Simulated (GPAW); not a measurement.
# Pd L₃ ELNES/XANES of LiPd (P-6m2) from DFT, part 3 of 3

How does the Pd L₃ edge of LiPd (P-6m2) move when the bonds are compressed or stretched?

GPAW 26.7.0; X-ray absorption from dipole matrix elements to empty bands, plane-wave PAW LDA.

So far. Step 4 (Spectrum with XCH, Pd atom 1): The energy difference (zero at 3214 eV) isn't read as a photon energy: for so heavy an absorber the terms left out (core spin–orbit splitting, the hole's spin, the functional's error) amount to tens of eV or more. Step 6 (Spectrum with XCH, Pd atom 1): The scaled spectrum changes by 6 % r.m.s. The highest intensity below 24 eV goes from 11.4 eV (1.43) to 11.8 eV (1.44).

## Step 7: Supercell without a hole, the energy reference

Level of this step: plane-wave PAW DFT, LDA, self-consistent field (GPAW).

The cell changes for the next run, so it gets a reference energy of its own.

The cell differs from the one that the last finished run ended in (a 6.198 → 6.263 Å, b 6.198 → 6.263 Å, c 6.765 → 6.836 Å).

Contents of scf.py:

```python
import numpy as np
from ase import Atoms
from ase.parallel import parprint, paropen
from gpaw import GPAW, PW, FermiDirac, Mixer, MixerDif, setup_paths
from gpaw.test import gen
setup_paths.insert(0, '.')
gen('Pd', name='nch2p', xcname='LDA', corehole=(2, 1, 0), write_xml=True)
from gpaw.mpi import world
world.barrier()

atoms = Atoms('Pd8Li8',
    cell=[[0, -4.7446857, -4.08887391],
     [0, 4.7446857, -4.08887391],
     [5.47869113, 0, 4.08887391]],
    scaled_positions=[[0.58333333, 0.91666667, 0],
     [0.08333333, 0.41666667, 0],
     [0.83333333, 0.16666667, 0.5],
     [0.45833333, 0.29166667, 0.25],
     [0.20833333, 0.04166667, 0.75],
     [0.33333333, 0.66666667, 0.5],
     [0.95833333, 0.79166667, 0.25],
     [0.70833333, 0.54166667, 0.75],
     [0, 0, 0],
     [0.5, 0.5, 0],
     [0.25, 0.25, 0.5],
     [0.875, 0.375, 0.25],
     [0.625, 0.125, 0.75],
     [0.75, 0.75, 0.5],
     [0.375, 0.875, 0.25],
     [0.125, 0.625, 0.75]],
    pbc=True)
atoms.calc = calc = GPAW(legacy_gpaw=True, mode=PW(500), xc='LDA', setups={0: 'nch2p'},
    kpts={'size': (3, 3, 3), 'gamma': True}, occupations=FermiDirac(0.1),
    charge=0, mixer=Mixer(0.1, 5, 50), maxiter=150,
    convergence={'density': 0.0001}, txt='scf.txt')
energy = atoms.get_potential_energy() + calc.get_reference_energy()
ef = calc.get_fermi_level()
out = dict(energy=energy, fermi=ef, forces=atoms.get_forces().tolist())
parprint(f'all-electron energy {energy:.4f} eV, Fermi level {ef:.4f} eV')
ev = np.array([[calc.get_eigenvalues(k, s) for k in range(len(calc.get_ibz_k_points()))] for s in range(calc.get_number_of_spins())])
out['homo'], out['lumo'], out['counts'] = ev[ev < ef].max(), ev[ev > ef].min(), sorted(set((ev < ef).sum((0, 2)).tolist()))
out['filled'] = (ev[:, 0] < ef).sum(1).tolist()
import json
with paropen('out.json', 'w') as f:
    json.dump(out, f)
```

Run with:

```bash
$ OMP_NUM_THREADS=1 mpirun -n 2 gpaw python scf.py
```

Numbers of over 12 decimals in the logs are rounded to 6 here.

The log of the run:

```text
Input parameters:
  convergence: {density: 0.0001}
  kpts: {gamma: True,
         size: (3, 3, 3)}
  maxiter: 150
  mixer: {backend: pulay,
          beta: 0.1,
          method: separate,
          nmaxold: 5,
          weight: 50}
  mode: {ecut: 500.0,
         name: pw}
  occupations: {fixmagmom: False,
                name: fermi-dirac,
                width: 0.1}
  setups: {0: nch2p}

Initialize ...

[...]
<dir> UserWarning: Initial realspace grid (35,35,36) inconsistent with symmetries.
  warnings.warn(
<dir> UserWarning: Using symmetrized grid: (36,36,36).

  warnings.warn('Using symmetrized grid: ({},{},{}).\n'.format(*N_c))
<dir> UserWarning: Initial realspace grid (35,35,36) inconsistent with symmetries.
  warnings.warn(
<dir> UserWarning: Using symmetrized grid: (36,36,36).

  warnings.warn('Using symmetrized grid: ({},{},{}).\n'.format(*N_c))
all-electron energy -1098446.3980 eV, Fermi level 6.0234 eV
[key lines of the parts left out:]
Converged after 17 iterations.
Dipole moment: (-0.000000, -0.632192, -0.000000) |e|*Ang
Free energy:    -64.971517
Fermi level: 6.02343
```

It took 1.7 min on 2 MPI ranks of Arm Neoverse V1, shared host; peak memory 0.38 GiB.

Reference energy: -1098446.398 eV with the cores included.

## Step 8: Spectrum with XCH, Pd atom 1

Shorter bonds are expected to push antibonding states and scattering resonances up, and longer ones down; the cell is scaled to test that.

Changed against the first core-hole run: volume scale from 1 to 0.97.

Contents of xas.py:

```python
import numpy as np
from ase import Atoms
from ase.parallel import parprint, paropen
from gpaw import GPAW, PW, FermiDirac, Mixer, MixerDif, setup_paths
from gpaw.test import gen
setup_paths.insert(0, '.')
gen('Pd', name='fch2p', xcname='LDA', corehole=(2, 1, 1), write_xml=True)
from gpaw.mpi import world
world.barrier()

atoms = Atoms('Pd8Li8',
    cell=[[0, -4.7446857, -4.08887391],
     [0, 4.7446857, -4.08887391],
     [5.47869113, 0, 4.08887391]],
    scaled_positions=[[0.58333333, 0.91666667, 0],
     [0.08333333, 0.41666667, 0],
     [0.83333333, 0.16666667, 0.5],
     [0.45833333, 0.29166667, 0.25],
     [0.20833333, 0.04166667, 0.75],
     [0.33333333, 0.66666667, 0.5],
     [0.95833333, 0.79166667, 0.25],
     [0.70833333, 0.54166667, 0.75],
     [0, 0, 0],
     [0.5, 0.5, 0],
     [0.25, 0.25, 0.5],
     [0.875, 0.375, 0.25],
     [0.625, 0.125, 0.75],
     [0.75, 0.75, 0.5],
     [0.375, 0.875, 0.25],
     [0.125, 0.625, 0.75]],
    pbc=True)
atoms.calc = calc = GPAW(legacy_gpaw=True, mode=PW(500), xc='LDA', setups={0: 'fch2p'},
    kpts={'size': (3, 3, 3), 'gamma': True}, occupations=FermiDirac(0.1),
    charge=-1, mixer=Mixer(0.1, 5, 50), maxiter=150,
    convergence={'density': 0.0001}, txt='scf.txt')
energy = atoms.get_potential_energy() + calc.get_reference_energy()
ef = calc.get_fermi_level()
out = dict(energy=energy, fermi=ef, forces=atoms.get_forces().tolist())
parprint(f'all-electron energy {energy:.4f} eV, Fermi level {ef:.4f} eV')
ev = np.array([[calc.get_eigenvalues(k, s) for k in range(len(calc.get_ibz_k_points()))] for s in range(calc.get_number_of_spins())])
out['homo'], out['lumo'], out['counts'] = ev[ev < ef].max(), ev[ev > ef].min(), sorted(set((ev < ef).sum((0, 2)).tolist()))
out['filled'] = (ev[:, 0] < ef).sum(1).tolist()

from ase.units import Ha
from gpaw.xas import dipole_matrix_elements
nb = int(calc.get_number_of_electrons() / 2) + 169
top, nb = nb, nb + 8 + nb // 12
nscf = calc.fixed_density(kpts={'size': (3, 3, 3), 'gamma': True}, nbands=nb,
    convergence={'bands': top, 'eigenstates': 1e-5}, maxiter=60, txt='nscf.txt')
cell = atoms.cell.array
ops = [cell.T @ U.T @ np.linalg.inv(cell.T) for U in nscf.wfs.kd.symmetry.op_scc]
E = np.arange(-6, 34, 0.1)
fwhm = np.interp(E, [4, 25], [2.25, 3.5])
Y, X, zero, highest = 0, 0, 1e9, 1e9
for spin in range(nscf.get_number_of_spins()):
    wfs = nscf.wfs
    A = dipole_matrix_elements(wfs.setups[0])
    eps = np.zeros((wfs.kd.nibzkpts, nb))
    d = np.zeros((3, A.shape[1], wfs.kd.nibzkpts, nb), complex)
    for kpt in wfs.kpt_u:
        if kpt.s == spin and 0 in kpt.P_ani:
            eps[kpt.k] = kpt.eps_n * Ha
            d[:, :, kpt.k] = (kpt.weight * wfs.nspins / 2) ** 0.5 * np.inner(A, kpt.P_ani[0])
    world.sum(eps)
    world.sum(d)
    T = np.einsum('amkn,bmkn->abkn', d, d.conj()).real
    T = sum(np.einsum('ai,ijkn,bj->abkn', R, T, R) for R in ops) / len(ops)
    empty = eps > ef
    zero, highest = min(zero, eps[empty].min()), min(highest, eps[:, top - 1].min())
    lines = [(eps, T, empty)] if spin == 0 else lines + [(eps, T, empty)]
for eps, T, empty in lines:
    f = np.einsum('aakn->akn', T).reshape(3, -1)
    x = eps.ravel() - zero
    w = np.interp(x, E, fwhm) / 2.35482
    g = np.exp(-0.5 * ((E[:, None] - x) / w) ** 2) / (w * (2 * np.pi) ** 0.5)
    Y = Y + (f * empty.ravel()) @ g.T
    X = X + (f * ~empty.ravel()) @ g.T
out.update(E=E.round(2).tolist(), xas=Y.tolist(), xes=X.tolist(), zero=zero, valid=highest - zero, nk=len(eps), nb=nb)
for i in range(0, len(E), 10):
    parprint(f'{E[i]:7.2f}', *(f'{v:10.3e}' for v in Y[:, i]))
import json
with paropen('out.json', 'w') as f:
    json.dump(out, f)
```

Run with:

```bash
$ OMP_NUM_THREADS=1 mpirun -n 2 gpaw python xas.py
```

The log of the run:

```text
Input parameters:
  charge: -1
  convergence: {density: 0.0001}
  kpts: {gamma: True,
         size: (3, 3, 3)}
  maxiter: 150
  mixer: {backend: pulay,
          beta: 0.1,
          method: separate,
          nmaxold: 5,
          weight: 50}
  mode: {ecut: 500.0,
         name: pw}
  occupations: {fixmagmom: False,
                name: fermi-dirac,
                width: 0.1}
  setups: {0: fch2p}

Initialize ...

[...]
warnings.warn('Using symmetrized grid: ({},{},{}).\n'.format(*N_c))
<dir> UserWarning: Initial realspace grid (35,35,36) inconsistent with symmetries.
  warnings.warn(
<dir> UserWarning: Using symmetrized grid: (36,36,36).

  warnings.warn('Using symmetrized grid: ({},{},{}).\n'.format(*N_c))
all-electron energy -1095232.1819 eV, Fermi level 6.1095 eV
[...]
32.00  4.855e-06  4.946e-06  5.368e-06
  33.00  4.795e-06  4.847e-06  5.530e-06
[key lines of the parts left out:]
Converged after 20 iterations.
Dipole moment: (-0.000000, -0.816499, 0.067117) |e|*Ang
Free energy:    -70.532486
Fermi level: 6.10950
```

Elapsed: 6 min, on 2 MPI ranks; peak memory 0.59 GiB; 12 min of CPU time.

```csv
E (eV),first run,this run
-2.0,0.03,0.02
-1.0,0.18,0.18
0.0,0.57,0.57
1.0,0.88,0.88
2.0,0.91,0.91
3.0,0.86,0.87
4.0,0.71,0.73
5.0,0.64,0.61
6.0,0.92,0.86
7.0,1.18,1.15
8.0,1.18,1.19
9.0,1.09,1.09
10.0,1.19,1.14
11.0,1.41,1.38
12.0,1.36,1.41
13.0,1.15,1.21
14.0,1.02,1.04
15.0,1.00,1.00
16.0,1.01,1.01
17.0,0.98,0.99
18.0,0.92,0.94
19.0,0.82,0.84
20.0,0.78,0.77
21.0,0.82,0.79
22.0,0.85,0.84
23.0,0.86,0.85
24.0,0.92,0.87
25.0,1.03,0.96
26.0,1.12,1.06
27.0,1.15,1.11
28.0,1.13,1.11
29.0,1.11,1.09
30.0,1.15,1.09
31.0,1.23,1.15
32.0,1.27,1.23
```

Against the first run the r.m.s. difference is 3 %. The highest intensity below 24 eV goes from 11.4 eV (1.43) to 11.6 eV (1.44).

The photon energy of the zero moves by +0.09 eV.

## Step 9: Reference energy of the supercell

The cell changes for the next run, so it gets a reference energy of its own.

The cell differs from the one that the last finished run ended in (a 6.263 → 6.512 Å, b 6.263 → 6.512 Å, c 6.836 → 7.107 Å).

Changes to scf.py since step 7:

```diff
@@ -11,5 +11,5 @@
 atoms = Atoms('Pd8Li8',
-    cell=[[0, -4.7446857, -4.08887391],
-     [0, 4.7446857, -4.08887391],
-     [5.47869113, 0, 4.08887391]],
+    cell=[[0, -4.93278708, -4.25097587],
+     [0, 4.93278708, -4.25097587],
+     [5.6958919, 0, 4.25097587]],
     scaled_positions=[[0.58333333, 0.91666667, 0],
```

Run with:

```bash
$ OMP_NUM_THREADS=1 mpirun -n 2 gpaw python scf.py
```

The log of the run:

```text
Input parameters:
  convergence: {density: 0.0001}
  kpts: {gamma: True,
         size: (3, 3, 3)}
  maxiter: 150
  mixer: {backend: pulay,
          beta: 0.1,
          method: separate,
          nmaxold: 5,
          weight: 50}
  mode: {ecut: 500.0,
         name: pw}
  occupations: {fixmagmom: False,
                name: fermi-dirac,
                width: 0.1}
  setups: {0: nch2p}

Initialize ...

[...]
<dir> UserWarning: Initial realspace grid (35,35,40) inconsistent with symmetries.
  warnings.warn(
<dir> UserWarning: Using symmetrized grid: (40,40,40).

  warnings.warn('Using symmetrized grid: ({},{},{}).\n'.format(*N_c))
<dir> UserWarning: Initial realspace grid (35,35,40) inconsistent with symmetries.
  warnings.warn(
<dir> UserWarning: Using symmetrized grid: (40,40,40).

  warnings.warn('Using symmetrized grid: ({},{},{}).\n'.format(*N_c))
all-electron energy -1098445.2982 eV, Fermi level 4.8191 eV
[key lines of the parts left out:]
Converged after 18 iterations.
Dipole moment: (-0.000000, -0.845867, -0.000000) |e|*Ang
Free energy:    -63.876706
Fermi level: 4.81914
```

It took 2.1 min on 2 MPI ranks; peak memory 0.4 GiB; 4.2 min of CPU time.

Reference energy: -1098445.298 eV with the cores included.

## Step 10: Spectrum with XCH, Pd atom 1

Shorter bonds are expected to push antibonding states and scattering resonances up, and longer ones down; the cell is scaled to test that.

Changed against the first core-hole run: volume scale from 1 to 1.09.

Changes to xas.py since step 8:

```diff
@@ -11,5 +11,5 @@
 atoms = Atoms('Pd8Li8',
-    cell=[[0, -4.7446857, -4.08887391],
-     [0, 4.7446857, -4.08887391],
-     [5.47869113, 0, 4.08887391]],
+    cell=[[0, -4.93278708, -4.25097587],
+     [0, 4.93278708, -4.25097587],
+     [5.6958919, 0, 4.25097587]],
     scaled_positions=[[0.58333333, 0.91666667, 0],
@@ -45,3 +45,3 @@
 from gpaw.xas import dipole_matrix_elements
-nb = int(calc.get_number_of_electrons() / 2) + 169
+nb = int(calc.get_number_of_electrons() / 2) + 185
 top, nb = nb, nb + 8 + nb // 12
```

Run with:

```bash
$ OMP_NUM_THREADS=1 mpirun -n 2 gpaw python xas.py
```

The log of the run:

```text
Input parameters:
  charge: -1
  convergence: {density: 0.0001}
  kpts: {gamma: True,
         size: (3, 3, 3)}
  maxiter: 150
  mixer: {backend: pulay,
          beta: 0.1,
          method: separate,
          nmaxold: 5,
          weight: 50}
  mode: {ecut: 500.0,
         name: pw}
  occupations: {fixmagmom: False,
                name: fermi-dirac,
                width: 0.1}
  setups: {0: fch2p}

Initialize ...

[...]
warnings.warn('Using symmetrized grid: ({},{},{}).\n'.format(*N_c))
<dir> UserWarning: Initial realspace grid (35,35,40) inconsistent with symmetries.
  warnings.warn(
<dir> UserWarning: Using symmetrized grid: (40,40,40).

  warnings.warn('Using symmetrized grid: ({},{},{}).\n'.format(*N_c))
all-electron energy -1095231.4274 eV, Fermi level 4.9094 eV
[...]
32.00  4.738e-06  4.665e-06  5.393e-06
  33.00  4.450e-06  4.336e-06  5.076e-06
[key lines of the parts left out:]
Converged after 20 iterations.
Dipole moment: (-0.000000, -1.040552, 0.069442) |e|*Ang
Free energy:    -69.779594
Fermi level: 4.90938
```

It took 7.5 min on 2 MPI ranks; peak memory 0.68 GiB.

```
E (eV)  first run  this run
  -2.0       0.03      0.03
  -1.0       0.18      0.18
   0.0       0.57      0.56
   1.0       0.88      0.86
   2.0       0.91      0.91
   3.0       0.86      0.85
   4.0       0.71      0.69
   5.0       0.64      0.75
   6.0       0.92      1.06
   7.0       1.18      1.20
   8.0       1.18      1.14
   9.0       1.09      1.14
  10.0       1.19      1.34
  11.0       1.41      1.39
  12.0       1.36      1.20
  13.0       1.15      1.04
  14.0       1.02      1.00
  15.0       1.00      1.01
  16.0       1.01      1.01
  17.0       0.98      0.96
  18.0       0.92      0.87
  19.0       0.82      0.81
  20.0       0.78      0.83
  21.0       0.82      0.86
  22.0       0.85      0.90
  23.0       0.86      1.01
  24.0       0.92      1.14
  25.0       1.03      1.22
  26.0       1.12      1.23
  27.0       1.15      1.22
  28.0       1.13      1.23
  29.0       1.11      1.29
  30.0       1.15      1.36
  31.0       1.23      1.34
  32.0       1.27      1.28
```

The scaled spectrum changes by 10 % r.m.s. The highest intensity below 24 eV goes from 11.4 eV (1.43) to 10.6 eV (1.41).

The photon energy of the zero moves by -0.25 eV.

## Step 11: The volumes side by side

| volume | nearest distance (Å) | shift of the zero (eV) | maximum 1 (eV above own zero) | maximum 2 (eV above own zero) | maximum 3 (eV above own zero) | maximum 4 (eV above own zero) |
| --- | --- | --- | --- | --- | --- | --- |
| 0.94 | 2.558 | +0.19 | 1.6 | 7.8 | 11.8 | 28.0 |
| 0.97 | 2.585 | +0.09 | 1.6 | 7.6 | 11.6 | 27.6 |
| 1 | 2.611 | +0.00 | 1.6 | 7.4 | 11.4 | 27.0 |
| 1.09 | 2.687 | -0.25 | 1.8 | 7.0 | 10.6 | 25.8 |

The curves, each shifted by its zero's change so that they share one photon-energy axis, counted from the zero at V × 1:

```
E (eV)  V × 0.94  V × 0.97  V × 1  V × 1.09
  -2.0      0.01      0.02   0.03      0.05
  -1.0      0.13      0.16   0.18      0.26
   0.0      0.49      0.53   0.57      0.66
   1.0      0.85      0.87   0.88      0.89
   2.0      0.92      0.91   0.91      0.90
   3.0      0.87      0.87   0.86      0.81
   4.0      0.78      0.74   0.71      0.67
   5.0      0.60      0.61   0.64      0.82
   6.0      0.73      0.83   0.92      1.12
   7.0      1.07      1.13   1.18      1.19
   8.0      1.20      1.19   1.18      1.12
   9.0      1.13      1.10   1.09      1.18
  10.0      1.07      1.12   1.19      1.38
  11.0      1.27      1.35   1.41      1.35
  12.0      1.44      1.42   1.36      1.15
  13.0      1.32      1.23   1.15      1.02
  14.0      1.10      1.05   1.02      1.00
  15.0      1.00      1.00   1.00      1.02
  16.0      1.00      1.01   1.01      1.00
  17.0      1.00      1.00   0.98      0.94
  18.0      0.96      0.94   0.92      0.85
  19.0      0.88      0.85   0.82      0.81
  20.0      0.79      0.78   0.78      0.84
  21.0      0.76      0.79   0.82      0.87
  22.0      0.81      0.84   0.85      0.92
  23.0      0.85      0.85   0.86      1.04
  24.0      0.84      0.87   0.92      1.17
  25.0      0.88      0.95   1.03      1.23
  26.0      0.97      1.05   1.12      1.23
  27.0      1.05      1.10   1.15      1.21
  28.0      1.08      1.11   1.13      1.24
  29.0      1.07      1.09   1.11      1.31
  30.0      1.05      1.08   1.15      1.36
  31.0      1.06      1.15   1.23      1.33
  32.0      1.14      1.22   1.27      1.26
```

## Step 12: What came out

| Quantity | Value |
| --- | --- |
| absorber and edge | Pd L₃, atom 1 of the ground-state input (counted from 1) |
| surroundings | 6 Li at 2.61 Å and 6 Pd at 2.77 Å (anticuboctahedral, as in hcp, site symmetry -6m2) |
| highest intensity below 24 eV | 11.4 eV above the zero, height 1.43 |

From V × 0.94 to V × 1.09 the nearest distance grows by 0.129 Å and the zero moves by -0.44 eV. Above their own zero, the maxima move from 1.6 to 1.8 eV, from 7.8 to 7.0 eV, from 11.8 to 10.6 eV and from 28.0 to 25.8 eV. The one highest in energy moves most, in the direction that the rule ΔE·R² ≈ constant for scattering resonances gives. The Pd L₃ edge of atom 1, with 6 Li at 2.61 Å and 6 Pd at 2.77 Å (anticuboctahedral, as in hcp, site symmetry -6m2), has its highest intensity of the first 24 eV at 11.4 eV above the zero, 1.4 times the mean level of the first 20 eV (Gaussian full width 2.25 eV up to 4 eV, rising linearly to 3.5 eV at 25 eV). At the Pd L₃ edge of atom 1 polarisation matters most near 17.2 eV, where the curves differ by 0.4 on this scale. Only the L₃ part is meant: spin–orbit coupling of the core level isn't computed and the L₂ copy isn't added. The script folds with a Gaussian, whereas the core hole's own line is a Lorentzian, so the onset is too steep and the first peak too high. The holes are only 6.3 Å apart, so the shape is probably not converged with cell size; no larger cell was run here. The mesh is coarse (0.38 Å⁻¹ between points), so small maxima may be mesh ripples. The structure is a published determination, not relaxed.

[Banner, clock and machine lines of the logs are left out without a mark of their own.]

[Logs are printed without paths, hosts, clocks, repeated set-up lines and the standing remarks that a program may print on its own settings, such as how far it seeks lower states.]

[Hosts, paths, dates, database ids (printed as entryN), source tags and the programs' standing remarks are cut or masked in the printed files.]

[Lists of maxima count a maximum above −3 eV only where it reaches 4 % of the highest in the window and stands out from its surroundings by 2 % of it (1.5 % where it reaches 55 %); shoulders and weaker maxima are passed over, and of the rest the first, up to two pre-edge ones and the few strongest are named.]
